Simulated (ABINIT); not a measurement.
## Excitons of LaBiS2O (P4/nmm): kernels and approximations

Aim: the absorption spectrum of LaBiS2O (P4/nmm) with electron-hole interaction, and what each part of the kernel does.

Method: PBEsol and many-body steps on it, plane waves, in ABINIT 10.8.3.

### Step 1. The structure

The structure is tetragonal, space group P4/nmm (No. 129). The conventional cell has a = 4.055 Å, b = 4.055 Å, c = 14.173 Å, α = 90.00°, β = 90.00°, γ = 90.00°. Nearest to La lie 4 O at 2.38 Å and 4 S at 3.21 Å. Bi has 5 S at 2.52 to 2.88 Å nearest. Nearest to S lie 4 Bi at 2.88 Å. Nearest to S lie 1 Bi at 2.52 Å and 4 La at 3.21 Å. Nearest to O lie 4 La at 2.38 Å. Farther neighbours and most contacts between anions are not listed.

As a file:

```cif
data_structure
_symmetry_space_group_name_H-M 'P 1'
_symmetry_Int_Tables_number 1
_cell_length_a 4.0555
_cell_length_b 4.0555
_cell_length_c 14.1733
_cell_angle_alpha 90.000
_cell_angle_beta 90.000
_cell_angle_gamma 90.000
_cell_volume 233.11
loop_
_atom_site_label
_atom_site_type_symbol
_atom_site_fract_x
_atom_site_fract_y
_atom_site_fract_z
_atom_site_occupancy
La1 La 0.50000 0.00000 0.58774 1
La2 La 0.00000 0.50000 0.41226 1
Bi3 Bi 0.00000 0.50000 0.86777 1
Bi4 Bi 0.50000 0.00000 0.13223 1
S5 S 0.50000 0.00000 0.89002 1
S6 S 0.00000 0.50000 0.10998 1
S7 S 0.00000 0.50000 0.69020 1
S8 S 0.50000 0.00000 0.30980 1
O9 O 0.00000 0.00000 0.50000 1
O10 O 0.50000 0.50000 0.50000 1
```

The cell and positions are those that the Materials Project relaxed with its own functionals (PBE, PBE+U or r2SCAN), kept fixed. Spin-orbit coupling is left out unless a step names it.

### Step 2. Empty states on the mesh, 4×4×1 mesh, 149 bands

This step: ABINIT 10.8.3; DFT, PBEsol, plane waves, norm-conserving pseudopotentials.

The sums over transitions need many empty states on a uniform mesh; this step solves for them.

run.abi reads:

```
acell 3*1.0 Angstrom
rprim 
  4.055497000000 0.000000000000 0.000000000000
  0.000000000000 4.055497000000 0.000000000000
  0.000000000000 0.000000000000 14.173265000000
ntypat 4
znucl 57 83 16 8
natom 10
typat 1 1 2 2 3 3 3 3 4 4
xred 
  0.500000000000 0.000000000000 0.587742000000
  0.000000000000 0.500000000000 0.412258000000
  0.000000000000 0.500000000000 0.867775000000
  0.500000000000 0.000000000000 0.132225000000
  0.500000000000 0.000000000000 0.890020000000
  0.000000000000 0.500000000000 0.109980000000
  0.000000000000 0.500000000000 0.690201000000
  0.500000000000 0.000000000000 0.309799000000
  0.000000000000 0.000000000000 0.500000000000
  0.500000000000 0.500000000000 0.500000000000
pp_dirpath "pseudos"
pseudos "La.upf, Bi.upf, S.upf, O.upf"
ecut 50
ngkpt 4 4 1
nshiftk 1
shiftk 0 0 0
kptopt 1
chksymbreak 0
iscf -2
irdden 1
istwfk *1
nband 149
nbdbuf 12
tolwfr 1e-09
nstep 60
prtvol 0
indata_prefix "in"
outdata_prefix "out"
tmpdata_prefix "tmp"
```

Launch:

```console
OMP_NUM_THREADS=1 mpirun -n 4 abinit run.abi > log
```

Numbers of over 12 decimals in the logs are rounded to 6 here.

The log of the run:

```text
.Version 10.8.3 of ABINIT. v10.8.2 released Aug 2026.

 Symmetries : space group P4/n m m (#129); Bravais tP (primitive tetrag.)
[... echo of the input left out ...]
== DATASET  1 ==================================================================
-   mpi_nproc: 4, omp_nthreads: 1 (-1 if OMP is not activated)

--- !DatasetInfo
iteration_state: {dtset: 1, }
dimensions: {natom: 10, nkpt: 6, mband: 149, nsppol: 1, nspinor: 1, nspden: 1, mpw: 26636, }
cutoff_energies: {ecut:  50.0, pawecutdg:  -1.0, }
[...]
0.98820    0.99975    0.99975    1.01061    1.03851    1.04455    1.04455    1.04538
   1.05266    1.05498    1.05498    1.06597    1.07183    1.09961    1.09961    1.10427
   1.11941    1.11941    1.11952    1.13399    1.14451
 prteigrs : prtvol=0 or 1, do not print more k-points.

== END DATASET(S) ==============================================================
================================================================================

 -outvars: echo values of variables after computation  --------
            nband         149
             nkpt           6
          spgroup         129
 [... the other variables as echoed above ...]

 Calculation completed.
```

Wall time 5.9 min (4 MPI ranks of Arm Neoverse V2, shared host); peak memory 0.88 GiB.

Numbers from this step:

| Quantity | Value |
| --- | --- |
| gap | 0.8512 eV |
| k of the valence top | 0.5, 0, 0 |
| k of the conduction bottom | 0.5, 0, 0 |
| least direct gap | 0.8512 eV |
| k points computed | 6 |
| lowest point of the top converged band, above the valence top | 23.52 eV |

On this mesh the gap is 0.851 eV.

The density comes from a self-consistent run that is not shown.

### Step 3. Screening, 4×4×1 mesh, 137 bands, screening to 81.6 eV

The RPA dielectric matrix is built and inverted for each q.

This step: RPA screening on PBEsol, plane waves, norm-conserving pseudopotentials.

run.abi: that of step 2 with these lines changed.

```diff
@@ -28,10 +28,11 @@
 chksymbreak 0
-iscf -2
-irdden 1
 istwfk *1
-nband 149
-nbdbuf 12
-tolwfr 1e-09
-nstep 60
-prtvol 0
+occopt 1
+irdwfk 1
+optdriver 3
+nband 137
+ecuteps 3
+inclvkb 2
+awtr 1
+symchi 1
 indata_prefix "in"
```

The log of the run:

```text
.Version 10.8.3 of ABINIT. v10.8.2 released Aug 2026.

 Symmetries : space group P4/n m m (#129); Bravais tP (primitive tetrag.)
[... echo of the input left out ...]
== DATASET  1 ==================================================================
-   mpi_nproc: 4, omp_nthreads: 1 (-1 if OMP is not activated)

--- !DatasetInfo
iteration_state: {dtset: 1, }
dimensions: {natom: 10, nkpt: 6, mband: 137, nsppol: 1, nspinor: 1, nspden: 1, mpw: 26636, }
cutoff_energies: {ecut:  50.0, pawecutdg:  -1.0, }
[...]
--------------------------------------------------------------------------------
[... chi0 elements left out ...]
 For q-point:  0.000010 0.000020 0.000030
  dielectric constant =  25.1133
  dielectric constant without local fields =  27.4264

  Average fulfillment of the sum rule on Im[epsilon] for q-point    1 :     56.61  [%]
[... wings left out ...]
  q-point number  2        q = ( 0.250000, 0.000000, 0.000000) [r.l.u.]
--------------------------------------------------------------------------------
[... chi0 elements left out ...]
  Average fulfillment of the sum rule on Im[epsilon] for q-point    2 :     58.63  [%]

 [... 4 further q-points ...]
```

Elapsed: 5.5 min, on 4 MPI ranks; peak memory 5.9 GiB.

This step gave:

```
ε∞ with local fields, on this mesh, along the program's q direction : 25.11
the same without local fields                                       : 27.43
plasma frequency                                                    : 22.82 eV
plane waves in the screening matrix                                 : 365
```

Local fields lower ε∞ by 8 %. On a Γ-centred mesh this coarse the value itself is usually too large, while a short band sum pulls it down.

### Step 4. Self-energy, 4×4×1 mesh, 137 bands, screening to 81.6 eV

The self-energy is evaluated for the states that the input lists, and the levels follow from it, in one-shot runs by the linearised quasiparticle equation.

This step: G0W0 on PBEsol, plane waves, norm-conserving pseudopotentials.

run.abi: that of step 3 with these lines changed.

```diff
@@ -31,8 +31,17 @@
 irdwfk 1
-optdriver 3
+optdriver 4
 nband 137
+gwcalctyp 0
+ecutsigx 50
+symsigma 1
+nkptgw 2
+kptgw 
+  0.5000000000 0.0000000000 0.0000000000
+  0.0000000000 0.0000000000 0.0000000000
+bdgw 
+  43 46
+  43 46
 ecuteps 3
-inclvkb 2
-awtr 1
-symchi 1
+irdscr 1
+ppmodel 1
 indata_prefix "in"
```

The log of the run:

```text
.Version 10.8.3 of ABINIT. v10.8.2 released Aug 2026.

 Symmetries : space group P4/n m m (#129); Bravais tP (primitive tetrag.)
[... echo of the input left out ...]
== DATASET  1 ==================================================================
-   mpi_nproc: 4, omp_nthreads: 1 (-1 if OMP is not activated)

--- !DatasetInfo
iteration_state: {dtset: 1, }
dimensions: {natom: 10, nkpt: 6, mband: 137, nsppol: 1, nspinor: 1, nspden: 1, mpw: 26636, }
cutoff_energies: {ecut:  50.0, pawecutdg:  -1.0, }
[...]
Band     E0 <VxcDFT>   SigX SigC(E0)      Z dSigC/dE  Sig(E)    E-E0       E
[...]
45   7.794 -11.741  -4.681  -4.542   0.785  -0.274  -9.765   1.976   9.770
       46   8.068 -12.287  -8.035  -3.059   0.792  -0.263 -11.342   0.945   9.013

== END DATASET(S) ==============================================================
================================================================================

 -outvars: echo values of variables after computation  --------
           etotal      0.0000000000E+00
            nband         137
             nkpt           6
          spgroup         129
 [... the other variables as echoed above ...]

 Calculation completed.
```

Elapsed: 26 s, on 4 MPI ranks; peak memory 3.5 GiB; 1.7 min of CPU time.

Numbers from this step:

```
G0W0 gap on the points computed              : 1 eV
starting gap on the mesh                     : 0.8512 eV
k of the valence top                         : 0.5, 0, 0
k of the conduction bottom                   : 0.5, 0, 0
least direct G0W0 gap on the computed points : 1 eV
```

The gap on the mesh goes from 0.85 eV to 1.00 eV, a correction of +0.15 eV.

The gap opens by 0.149 eV; the next steps shift the empty bands rigidly by 0.149 eV.

### Step 5. Excitons

Optical absorption needs the electron-hole interaction, solved here in a basis of vertical transitions on the mesh.

This step: Bethe-Salpeter equation on PBEsol with a scissors shift, plane waves, norm-conserving pseudopotentials.

run.abi: that of step 4 with these lines changed.

```diff
@@ -31,17 +31,17 @@
 irdwfk 1
-optdriver 4
-nband 137
-gwcalctyp 0
-ecutsigx 50
-symsigma 1
-nkptgw 2
-kptgw 
-  0.5000000000 0.0000000000 0.0000000000
-  0.0000000000 0.0000000000 0.0000000000
-bdgw 
-  43 46
-  43 46
+optdriver 99
+bs_calctype 1
+mbpt_sciss 0.149 eV
+bs_loband 33
+nband 57
+bs_exchange_term 1
+bs_coulomb_term 11
+bs_coupling 0
+bs_algorithm 1
+bs_freq_mesh 0 7 0.05 eV
+zcut 0.15 eV
 ecuteps 3
+ecutwfn 25
+inclvkb 2
 irdscr 1
-ppmodel 1
 indata_prefix "in"
```

The log of the run:

```text
.Version 10.8.3 of ABINIT. v10.8.2 released Aug 2026.

 Symmetries : space group P4/n m m (#129); Bravais tP (primitive tetrag.)
[... echo of the input left out ...]
== DATASET  1 ==================================================================
-   mpi_nproc: 4, omp_nthreads: 1 (-1 if OMP is not activated)

--- !DatasetInfo
iteration_state: {dtset: 1, }
dimensions: {natom: 10, nkpt: 6, mband: 57, nsppol: 1, nspinor: 1, nspden: 1, mpw: 9453, }
cutoff_energies: {ecut:  25.0, pawecutdg:  -1.0, }
electrons: {nelect:   8.80000000E+01, charge:   0.00000000E+00, occopt:   1.00000000E+00, tsmear:   1.00000000E-02, }

 Exciton: Calculation of dielectric properties by solving the Bethe-Salpeter equation
 in frequency domain and reciprocal space on a transitions basis set.
 Based on a program developed by L. Reining, V. Olevano, F. Sottile,
 S. Albrecht, and G. Onida. Incorporated in ABINIT by M. Giantomassi.

.Using double precision arithmetic ; gwpc =  8

[... cell and pseudopotentials left out ...]
--------------------------------------------------------------------------------

 ==== K-mesh for the wavefunctions ====
 Number of points in the irreducible wedge :     6
[... list of points left out ...]
 Together with 16 symmetry operations and time-reversal symmetry
 yields    16 points in the full Brillouin Zone.

 ==== Q-mesh for the screening function ====
 Number of points in the irreducible wedge :     6
[... list of points left out ...]
 Together with 16 symmetry operations and time-reversal symmetry
 yields    16 points in the full Brillouin Zone.

 vcoul_init : cutoff-mode = AUXILIARY_FUNCTION
 q-points for optical limit:   1
     1)      0.000010    0.000020    0.000030
 setmesh: FFT mesh size selected  =    24x   24x   81
          total number of points  =        46656

 ==== Fundamental parameters for the solution of the Bethe-Salpeter equation: ====
 Algorithm: Direct diagonalization.
 Dimension of the v, W matrices,  npweps  = 365
 Cutoff for the wavefunctions,    npwwfn  = 9453
 Number of k-points in the IBZ,   nkibz   = 6
 Highest empty band included,     nband   = 57
 === Spin UP ===
 Number of resonant transitions          2496
 Lowest occupied state                   33
 Highest occupied state                  44
 Lowest unoccupied state                 45
 Highest unoccupied state                57
 Minimum frequency [eV]           Emin    =   0.00
 Maximum frequency [eV]           Emax    =   7.00
 Frequency step [eV]              dE      =   0.05
 Lorentzian broadening [eV]       eta     =   0.15
 RPA L0 with KS energies and KS wavefunctions
 Scissors operator energy [eV] =          0.15
 Local fields effects (v term) included
 Excitonic effects (W term) included
 Full W_GG' included
 W is read from an external SCR file
 Resonant-only calculation (Hermitian case)

 Calculating epsilon_Macro(q-->0,w), along the following directions:
 q = (  1.219728  0.000000  0.000000) [r.l.u.]
 q = (  0.000000  1.219728  0.000000) [r.l.u.]
 q = (  0.000000  0.000000  4.262741) [r.l.u.]
 q = (  1.219728  0.000000  0.000000) [r.l.u.]
 q = (  0.000000  1.219728  0.000000) [r.l.u.]
 q = (  0.000000  0.000000  4.262741) [r.l.u.]
 Number of electrons calculated from density =   87.9949; Expected =   88.0000
 average of density, n =  0.055937
 r_s =    1.6221
 omega_plasma =   22.8143 [eV]

. Writing resonant excitonic Hamiltonian on file out_BSR; file size=   0.05 [Gb].
 Direct diagonalization of the resonant excitonic Hamiltonian, Matrix size= 2496
. Using LAPACK sequential version.
 Excitonic eigenvalues in eV up to n=   32
   0.86951   0.86984   0.87670   0.87700   0.92663   0.92789   0.93169   1.05235
   1.45684   1.45717   1.45731   1.45765   1.54522   1.54596   1.55050   1.55060
   1.55626   1.56113   1.59328   1.59360   1.59706   1.59823   1.59839   1.59902
   1.59996   1.60555   1.60618   1.63889   1.68088   1.68088   1.68098   1.68101

 First excitonic eigenvalue=    0.87 [eV]
 Last  excitonic eigenvalue=   12.50 [eV]

 GW  direct gap       1.00  0.00 [eV]
 EXC direct gap       0.87  0.00 [eV]
 EXC binding energy   0.13  0.00 [eV]

 Excitonic eigenvalues up to the GW energy gap [eV]
  1 (  0.87  0.00)
  2 (  0.87  0.00)
  3 (  0.88  0.00)
  4 (  0.88  0.00)
  5 (  0.93  0.00)
  6 (  0.93  0.00)
  7 (  0.93  0.00)

 Macroscopic dielectric function:
 omega [eV] <KS_RPA_nlf>  <GW_RPA_nlf>  <BSE>
   0.0000  20.4693   0.0000  18.6519   0.0000  21.1027   0.0000
   0.0500  20.4977   0.1888  18.6714   0.1261  21.1336   0.2050
   0.1000  20.5834   0.3834  18.7304   0.2551  21.2271   0.4161
   0.1500  20.7287   0.5901  18.8300   0.3897  21.3853   0.6400
   0.2000  20.9370   0.8162  18.9721   0.5335  21.6121   0.8843
   0.2500  21.2136   1.0711  19.1596   0.6903  21.9133   1.1585
   0.3000  21.5656   1.3669  19.3962   0.8651  22.2966   1.4752
   0.3500  22.0023   1.7205  19.6870   1.0641  22.7720   1.8514
   0.4000  22.5350   2.1561  20.0384   1.2960  23.3521   2.3112
   0.4500  23.1763   2.7099  20.4588   1.5721  24.0518   2.8900

 Writing KS-RPA macroscopic dielectric function without local fields to file: out_RPA_NLF_MDF
 Writing GW-RPA macroscopic dielectric function without local fields to file: out_GW_NLF_MDF
 Writing EXC Macroscopic dielectric function to file: out_EXC_MDF

== END DATASET(S) ==============================================================
================================================================================

 -outvars: echo values of variables after computation  --------
           etotal      0.0000000000E+00
            nband          57
             nkpt           6
          spgroup         129
 [... the other variables as echoed above ...]

 Calculation completed.
```

Run time: 8.5 min. Hardware: 4 MPI ranks; peak memory 1.8 GiB; 34 min of CPU time.

This step gave:

* direct gap of the transition levels: 1 eV
* transitions in the window: 2496
* first strong exciton (over a fiftieth of the strongest listed): 0.8767 eV
* lowest state: 0.8695 eV
* binding of the lowest state below the direct gap: 0.1305 eV
* Coulomb term of one mesh cell: 0.1050 eV

The binding is 1.2 times the screened Coulomb term of one mesh cell (0.11 eV), so it is not shown settled.

The lowest state lies at 0.870 eV, 0.130 eV under the direct gap.

Lines within 3 meV are set at the lowest of them, and the highest group, which the list may cut short, is left out. Exciton lines, with heights relative to the strongest:

| position (eV) | lines merged | oscillator strength, relative |
| --- | --- | --- |
| 0.870 | 2 | 0.0 |
| 0.877 | 2 | 94 |
| 0.927 | 2 | 0.0 |
| 0.932 | 1 | 0.0 |
| 1.052 | 1 | 0.0 |
| 1.457 | 4 | 100 |
| 1.545 | 2 | 0.0 |

The ε₂ has structure finer than the step of the table below, so its rows give means over 0.2 eV, whole bins alone (the curve runs from 0 to 6.95 eV). Peaks (eV: height): BSE 0.90: 25.2, 1.45: 29.4, 2.10: 18.5, 4.15: 8.37; no electron-hole interaction 1.00: 21.3, 1.65: 28.4, 2.30: 20.6, 3.95: 10.3; Kohn-Sham, no shift 0.85: 21.2, 1.50: 28.4, 2.15: 20.6, 3.80: 10.3.

Mean over the three Cartesian directions of q; broadening 0.15 eV; transition window only. Limits: finite bands, cutoff and mesh; exchange with frozen shells missing; f levels unsure; no spin-orbit coupling; coarse k mesh; exciton not shown settled in the k mesh. Table of ε₂ by photon energy; means over each step:

```csv
photon energy (eV),BSE,no electron-hole interaction,"Kohn-Sham, no shift"
0.2,0.907,0.543,0.838
0.4,2.40,1.33,2.25
0.6,6.50,3.01,6.27
0.8,19.5,8.62,17.5
1.0,17.7,18.8,13.3
1.2,12.4,11.2,10.4
1.4,24.5,12.2,22.7
1.6,19.8,25.4,20.0
1.8,12.2,16.4,11.7
2.0,16.2,11.9,15.0
2.2,15.6,16.8,18.4
2.4,9.35,16.8,12.5
2.6,8.23,12.2,11.7
2.8,7.08,11.5,10.1
3.0,4.13,8.98,6.06
3.2,3.44,5.61,5.44
3.4,3.81,5.56,6.14
3.6,4.68,6.47,7.88
3.8,5.67,8.56,9.91
4.0,6.89,9.78,7.96
4.2,8.03,7.34,6.34
4.4,7.13,6.35,6.89
4.6,6.72,6.95,6.55
4.8,5.93,6.31,5.69
5.0,5.12,5.59,5.10
5.2,4.69,4.84,4.33
5.4,4.36,4.33,4.39
5.6,3.66,4.24,3.31
5.8,3.12,3.00,2.30
6.0,2.87,2.14,1.76
6.2,2.24,1.68,1.44
6.4,1.83,1.36,1.19
6.6,1.33,1.14,0.924
6.8,0.883,0.834,0.576
```

(Continued in part 2 of 2.)

[Paths, hosts, dates, memory and timing lines, banners, echoed tables and standing remarks are left out of the program output.]

[Logs are printed without paths, hosts, clocks, repeated set-up lines and the standing remarks that a program may print on its own settings, such as how far it seeks lower states.]

[Runs of the session that timed out or met a known fault of the program may be left out.]

[Hosts, paths, dates, database ids (printed as entryN), source tags and the programs' standing remarks are cut or masked in the printed files.]

[G0W0 gaps are taken among the corrected bands and points alone; a level outside them can change the order at an edge.]

[Where the unnamed code stands beside ABINIT at settings called matched, ABINIT's density can come from a denser mesh and the files from another edition; pairs whose starting gaps differed by over 0.03 eV were left out, so agreement reads better than it is.]
